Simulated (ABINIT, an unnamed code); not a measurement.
# Te2Mo (P6_3/mmc): one GW calculation in two programs, part 2 of 3

Wanted: a cross-check of GW on Te2Mo (P6_3/mmc) between programs and kinds of potentials.

ABINIT 10.8.3 and the unnamed code; PBE and many-body steps on it, plane waves. Known limits of the many-body steps: not at the basis limit; no spin-orbit coupling; coarse k mesh.

So far. Step 3 (Screening, 3×3×1 mesh, 342 bands, screening to 141.5 eV): Local fields lower ε∞ by 12 %. On a Γ-centred mesh this coarse the value itself is usually too large, while a short band sum pulls it down. Step 4 (ABINIT, norm-conserving, Godby-Needs plasmon pole): The gap on the mesh goes from 0.97 eV to 1.43 eV, a correction of +0.46 eV.

**6. ABINIT, norm-conserving, contour deformation**

This step: G0W0 on PBE, plane waves, norm-conserving pseudopotentials.

run.abi reads:

```
acell 3*1.0 Angstrom
rprim 
  3.518200000003 -0.000000000001 0.000000000000
  -1.759100000001 3.046850575598 0.000000000000
  0.000000000000 0.000000000000 13.973600000000
ntypat 2
znucl 52 42
natom 6
typat 1 1 1 1 2 2
xred 
  0.333333333333 0.666666666667 0.621000000000
  0.666666666667 0.333333333333 0.121000000000
  0.333333333333 0.666666666667 0.879000000000
  0.666666666667 0.333333333333 0.379000000000
  0.333333333333 0.666666666667 0.250000000000
  0.666666666667 0.333333333333 0.750000000000
pp_dirpath "pseudos"
pseudos "Te.upf, Mo.upf"
ecut 39
ngkpt 3 3 1
nshiftk 1
shiftk 0 0 0
kptopt 1
chksymbreak 0
istwfk *1
occopt 1
irdwfk 1
optdriver 4
nband 342
gwcalctyp 2
ecutsigx 39
symsigma 1
nkptgw 2
kptgw 
  0.0000000000 0.0000000000 0.0000000000
  0.3333333333 0.3333333333 0.0000000000
bdgw 
  61 64
  61 64
ecuteps 5.2
irdscr 1
indata_prefix "in"
outdata_prefix "out"
tmpdata_prefix "tmp"
```

Launch:

```bash
> OMP_NUM_THREADS=1 mpirun -n 8 abinit run.abi > log
```

Numbers of over 12 decimals in the logs are rounded to 6 here.

The log of the run:

```text
.Version 10.8.3 of ABINIT. v10.8.2 released Aug 2026.

 Symmetries : space group P6_3/m m c (#194); Bravais hP (primitive hexag.)
[... echo of the input left out ...]
== DATASET  1 ==================================================================
-   mpi_nproc: 8, omp_nthreads: 1 (-1 if OMP is not activated)

--- !DatasetInfo
iteration_state: {dtset: 1, }
dimensions: {natom: 6, nkpt: 3, mband: 342, nsppol: 1, nspinor: 1, nspden: 1, mpw: 11799, }
cutoff_energies: {ecut:  39.0, pawecutdg:  -1.0, }
electrons: {nelect:   1.24000000E+02, charge:   0.00000000E+00, occopt:   1.00000000E+00, tsmear:   1.00000000E-02, }

 SIGMA: Calculation of the GW corrections

 Based on a program developped by R.W. Godby, V. Olevano, G. Onida, and L. Reining.
 Incorporated in ABINIT by V. Olevano, G.-M. Rignanese, and M. Torrent.
.Using double precision arithmetic ; gwpc =  8

[... cell and pseudopotentials left out ...]
--------------------------------------------------------------------------------

 ==== K-mesh for the wavefunctions ====
 Number of points in the irreducible wedge :     3
[... list of points left out ...]
 Together with 24 symmetry operations and time-reversal symmetry
 yields     9 points in the full Brillouin Zone.

 ==== Q-mesh for screening function ====
 Number of points in the irreducible wedge :     3
[... list of points left out ...]
 Together with 24 symmetry operations and time-reversal symmetry
 yields     9 points in the full Brillouin Zone.

 vcoul_init : cutoff-mode = AUXILIARY_FUNCTION
 q-points for optical limit:   1
     1)      0.000010    0.000020    0.000030
 setmesh: FFT mesh size selected  =    36x   36x  150
          total number of points  =       194400

 Number of electrons calculated from density =  124.0000; Expected =  124.0000
[...]
number of omega for Sigma on real axis              0
 max omega for Sigma on real axis  [eV]           0.00
 zcut for avoiding poles [eV]                     0.10

 EPSILON^-1 parameters (SCR file):
 dimension of the eps^-1 matrix on file            573
 dimension of the eps^-1 matrix used               573
 number of plane-waves for wavefunctions         11799
 number of bands                                   342
 number of q-points in IBZ                           3
 number of frequencies                              24
 number of real frequencies                         16
 number of imag frequencies                          8

 matrix elements of self-energy operator (all in [eV])

 Perturbative Calculation

--- !SelfEnergy_ee
iteration_state: {dtset: 1, }
kpoint     : [   0.000,    0.000,    0.000, ]
spin       : 1
KS_gap     :    2.904
QP_gap     :    3.015
Delta_QP_KS:    0.111
data: !SigmaeeData |
     Band     E0 <VxcDFT>   SigX SigC(E0)      Z dSigC/dE  Sig(E)    E-E0       E
       61   9.602 -13.464 -15.349   1.441   0.761  -0.313 -13.803  -0.338   9.264
       61   0.000   0.000   0.000   0.073   0.000   0.000   0.055   0.055   0.055
       62   9.928 -16.262 -16.780   0.660   0.715  -0.398 -16.161   0.101  10.029
[...]
--- !SelfEnergy_ee
iteration_state: {dtset: 1, }
kpoint     : [   0.333,    0.333,    0.000, ]
spin       : 1
KS_gap     :    1.038
QP_gap     :    1.318
Delta_QP_KS:    0.280
data: !SigmaeeData |
     Band     E0 <VxcDFT>   SigX SigC(E0)      Z dSigC/dE  Sig(E)    E-E0       E
[...]
64  10.903 -17.026 -12.263  -4.153   0.701  -0.427 -16.598   0.428  11.331
       64   0.000   0.000   0.000  -0.060   0.000   0.000  -0.042  -0.042  -0.042

== END DATASET(S) ==============================================================
================================================================================

 -outvars: echo values of variables after computation  --------
           etotal      0.0000000000E+00
            nband         342
             nkpt           3
          spgroup         194
 [... the other variables as echoed above ...]

 Calculation completed.
```

This step gave:

```yaml
g0w0_gap_on_the_points_computed: 1.302 eV
starting_gap_on_the_mesh: 0.9744 eV
k_of_the_valence_top: 0, 0, 0
k_of_the_conduction_bottom: 0.3333, 0.3333, 0
z_at_the_valence_top: 0.715
z_at_the_conduction_bottom: 0.701
least_direct_g0w0_gap_on_the_computed_points: 1.319 eV
```

Against G0W0 in ABINIT (3×3×1 mesh, 342 bands, screening to 141.5 eV, Godby-Needs plasmon pole), the gap moves by −0.128 eV.

**7. The unnamed code, norm-conserving, Godby-Needs plasmon pole**

This step: unnamed code; G0W0 on PBE, plane waves, norm-conserving pseudopotentials.

Now the one-shot GW correction: screening in the RPA, then the self-energy of the levels asked for.

input.yaml reads:

```yaml
crystal:
  lattice:
    - [3.5182, 0.0, 0.0]
    - [-1.7591, 3.0468505756, 0.0]
    - [0.0, 0.0, 13.9736]
  atoms:
    - { symbol: Te, position: [0.3333333333, 0.6666666667, 0.621] }
    - { symbol: Te, position: [0.6666666667, 0.3333333333, 0.121] }
    - { symbol: Te, position: [0.3333333333, 0.6666666667, 0.879] }
    - { symbol: Te, position: [0.6666666667, 0.3333333333, 0.379] }
    - { symbol: Mo, position: [0.3333333333, 0.6666666667, 0.25] }
    - { symbol: Mo, position: [0.6666666667, 0.3333333333, 0.75] }
kpoints:
  mp_grid: { grid: [3, 3, 1] }
hamiltonian:
  xc: pbe
  pseudopotentials: { kind: nc, accuracy: stringent }
scf:
  occupations: { method: fixed }
gw:
  n_empty_bands: 280
  ecut_chi: 141.5
  qp_bands: [v2, c2]
  qp_kpoints: [[0.0, 0.0, 0.0], [0.3333333333333, 0.3333333333333, 0.0]]
  screening: { model: godby_needs }
  pair_densities: pseudo
  plasmon_pole_fit_frequency: 33.7853
basis:
  ecutwfc: 1061.24
```

Launch:

```bash
> dft run input.yaml --threads 8 --pin off --max-ram 18432MiB --backend cpu --events-out ev --progress --plain --runs-dir out
```

The log of the run:

```text
Warning: basis.ecutwfc = 1061.24 eV is below the records' recommended 1450 eV, and the density's cutoff is lower with it unless basis.ecutrho_ratio is high enough to keep the records' density cutoff: compare with a run at a higher cutoff
Engine: dft, x86_64-unknown-linux-gnu
Pseudopotentials: kind: nc
Pseudopotential: Te, nc, valence charge 24, recommended cutoff 1450 eV (normal), Te.nc.paw (PseudoDojo's, or run here from an input of PseudoDojo's; its table is named by hamiltonian.pseudopotentials.accuracy)
Pseudopotential: Mo, nc, valence charge 14, recommended cutoff 1088.45545 eV (normal), Mo.nc.paw (PseudoDojo's, or run here from an input of PseudoDojo's; its table is named by hamiltonian.pseudopotentials.accuracy)
Functional definition: PBE
  parameter kappa = 0.804
  parameter beta = 0.066725
  exchange = pbe_x(kappa = kappa, mu = beta*pi^2/3)
  correlation = pbe_c(beta = beta)
Crystal: 6 atoms, lattice volume = 149.789 Å³
Basis set: ecut = 1061.24 eV, 11799 PW (Γ)
Bands: 75, of which v1, the nominal top of the filled ones, is band 62 counted from 1 (61 counted from 0)
Symmetry: 24 space group operations
Space group: P63/mmc (ITA 194), of the structure as read, at distance tolerance 5.3e-5 Å
k-points: 3 of 9
Non-local potential: Te, projectors of the file, l = 0: 2, l = 1: 2, l = 2: 2, l = 3: 2
Non-local potential: Mo, projectors of the file, l = 0: 2, l = 1: 2, l = 2: 2
Initial density: superposition of atomic densities (chi_scale 0.1, normalization cell, long waves kept (reshape's long-wave potential 0.01 eV rms))
Initial wavefunctions: pseudopotential atomic-orbital guess
Functional: x = pbe(κ = 0.804, μ = 0.219515), c = pbe(β = 0.066725)
SCF iter   1: F=—  HF=-34357.322007 eV  |F-HF|=—  |Δ(HF+E_count)|=         —  Δρ=5.29e-2  dr2=5.29e0  ethr=3.10e-3  ⟨swp⟩=5.7  Hψ=708  notcnv=0  defer=29
preconditioner: auto → Resta (q_TF=auto, 2.644 Å⁻¹)  ε∞=5.5  [insulator: Δε(μ)=1.016 eV  Ē_g=8.592 eV  n_scr=52 (ndim 8)  ℏωp=18.2 eV  f_vac=0.028  ε∞_Penn≈5.5]
SCF iter   2: F=—  HF=-34356.419722 eV  |F-HF|=—  |Δ(HF+E_count)|=   9.02e-1  Δρ=2.23e-2  dr2=2.56e0  ethr=3.10e-3  ⟨swp⟩=3.0  Hψ=362  notcnv=0  defer=25
SCF iter   3: F=—  HF=-34356.143256 eV  |F-HF|=—  |Δ(HF+E_count)|=   2.76e-1  Δρ=1.48e-2  dr2=4.06e-1  ethr=2.06e-3  ⟨swp⟩=2.3  Hψ=241  notcnv=0  defer=31
SCF iter   4: F=—  HF=-34356.055089 eV  |F-HF|=—  |Δ(HF+E_count)|=   8.82e-2  Δρ=3.63e-3  dr2=2.03e-2  ethr=3.27e-4  ⟨swp⟩=3.0  Hψ=484  notcnv=0  defer=33
SCF iter   5: F=—  HF=-34356.054452 eV  |F-HF|=—  |Δ(HF+E_count)|=   6.37e-4  Δρ=1.47e-3  dr2=6.78e-3  ethr=1.64e-5  ⟨swp⟩=3.0  Hψ=377  notcnv=0  defer=33
SCF iter   6: F=—  HF=-34356.052993 eV  |F-HF|=—  |Δ(HF+E_count)|=   1.46e-3  Δρ=3.26e-4  dr2=3.94e-4  ethr=5.47e-6  ⟨swp⟩=2.7  Hψ=334  notcnv=0  defer=33
SCF iter   7: F=—  HF=-34356.053104 eV  |F-HF|=—  |Δ(HF+E_count)|=   1.10e-4  Δρ=1.85e-4  dr2=6.44e-5  ethr=3.18e-7  ⟨swp⟩=2.3  Hψ=373  notcnv=0  defer=33
SCF iter   8: F=—  HF=-34356.053102 eV  |F-HF|=—  |Δ(HF+E_count)|=   1.53e-6  Δρ=4.50e-5  dr2=2.51e-6  ethr=5.19e-8  ⟨swp⟩=2.0  Hψ=368  notcnv=0  defer=28
SCF iter   9: F=—  HF=-34356.053103 eV  |F-HF|=—  |Δ(HF+E_count)|=   1.18e-6  Δρ=1.28e-5  dr2=2.01e-7  ethr=2.02e-9  ⟨swp⟩=2.0  Hψ=394  notcnv=0  defer=28
SCF iter  10: F=-34356.053103 eV  HF=-34356.053103 eV  |F-HF|=1.27e-9  |Δ(HF+E_count)|=   1.94e-7  Δρ=4.64e-6  dr2=1.66e-8  ethr=8.06e-11  ⟨swp⟩=14.3  Hψ=1058  notcnv=0
SCF 1 converged in 10 iterations: F = -34356.053103 eV  dr2 = 1.66e-8
NSCF: frozen V_eff on 3 k-points
G₀W₀ screening: q 1/3
[... further progress lines ...]
NSCF: frozen V_eff on 1 k-points
NSCF: frozen V_eff on 1 k-points
[...]
SCF converged after 10 iterations
Free energy (F): -34356.053103 eV
Harris-Foulkes:  -34356.053103 eV  (|F-HF|=1.27e-9)
Internal energy: -34356.053103 eV  (E = F + TS)
E sigma→0 (E₀):  -34356.053103 eV
Fermi energy:    13.977888 eV
--- Per-component energies (eV) ---
  E_band       = -4470.265555
  E_kinetic    = 11522.896831
  E_local      = -33493.057730  (includes V_loc(G=0)·N_el)
  E_nonlocal   = -1086.225775
  E_hartree    = 11177.222420
  E_xc         = -4500.720715
  E_vxc        = -3768.335513  (∫ρ·V_xc dr)
  E_ewald      = -17976.168135
  E_smearing   = -0.000000  (= −TS)
  E_closure    = -0.000000  (closes the sum)
  Σ components = -34356.053103   (vs F -34356.053103, Δ=0.00e0)
--- Band table (eV) ---
  k-point 0: bands = [... 58 lower, 12.9635, 12.9635, 13.5629, 13.9371, 16.8100, 16.8100, 16.9415, 16.9415, ... 9 higher]
  k-point 1: bands = [... 58 lower, 12.7037, 12.9205, 13.0591, 13.2212, 15.1056, 15.5029, 15.6931, 15.7264, ... 9 higher]
  k-point 2: bands = [... 58 lower, 12.0811, 12.0811, 13.7337, 13.9779, 14.9753, 14.9753, 15.1077, 16.1328, ... 9 higher]
--- G₀W₀: ω_p = 33.7853 eV, 9 q-points, 280 empty bands' worth ---
  eigenvalues of the whole cell's RPA ε∞ on this k-mesh (on a slab, of 1 + 4πα/V) = 12.5538, 22.4898, 22.4898; static W/v taken at q = 0 is 0.047185
  GN-PPA: 1277610/2927625 pairs with Re ω̃² < 0 across q-mesh
    ik  band        ε_KS         Σx   Σc(E_QP)       V_xc       Z   E_QP_lin       E_QP  E_QP is
     0    61     13.5629   -15.3838     1.4713   -13.4902  0.8038    13.1398    13.1406  root
     0    62     13.9371   -16.7325     0.5407   -16.2357  0.7812    13.9810    13.9810  root
     0    63     16.8100   -10.7616    -4.0558   -15.0716  0.7962    17.0657    17.0641  root
     0    64     16.8100   -10.7616    -4.0558   -15.0716  0.7962    17.0657    17.0641  root
     2    61     13.7337   -16.2982     0.9482   -15.3607  0.7777    13.7445    13.7445  root
     2    62     13.9779   -16.9473     0.8777   -16.1441  0.7761    14.0524    14.0525  root
     2    63     14.9753   -12.2390    -4.2612   -16.9955  0.7722    15.4719    15.4705  root
     2    64     14.9753   -12.2390    -4.2612   -16.9955  0.7722    15.4719    15.4705  root
```

The job ended after 13 s (8 threads; peak memory 2.9 GiB; 85 s of CPU time).

Reading the cycles: dr2 is the Hartree energy of the density residual (eV), the measure of convergence; HF is the Harris–Foulkes estimate of the energy, which meets the free energy F at convergence.

This step gave:

```
G0W0 gap on the points computed : 1.418 eV
starting gap on the mesh        : 0.9974 eV
Z at the valence top            : 0.7761
Z at the conduction bottom      : 0.7722
k of the valence top            : 0.3333, 0.3333, 0
k of the conduction bottom      : 0.3333, 0.3333, 0
gap by the linearised equation  : 1.419 eV
```

Against G0W0 in ABINIT (3×3×1 mesh, 342 bands, screening to 141.5 eV, Godby-Needs plasmon pole), the gap moves by −0.012 eV.

(Part 2 of 3 ends here.)

[Paths, hosts, dates, memory and timing lines, banners, echoed tables and standing remarks are left out of the program output.]

[Logs are printed without paths, hosts, clocks, repeated set-up lines and the standing remarks that a program may print on its own settings, such as how far it seeks lower states.]

[Runs of the session that timed out or met a known fault of the program may be left out.]

[Hosts, paths, dates, database ids (printed as entryN), source tags and the programs' standing remarks are cut or masked in the printed files.]

[G0W0 gaps are taken among the corrected bands and points alone; a level outside them can change the order at an edge.]

[Where the unnamed code stands beside ABINIT at settings called matched, ABINIT's density can come from a denser mesh and the files from another edition; pairs whose starting gaps differed by over 0.03 eV were left out, so agreement reads better than it is.]
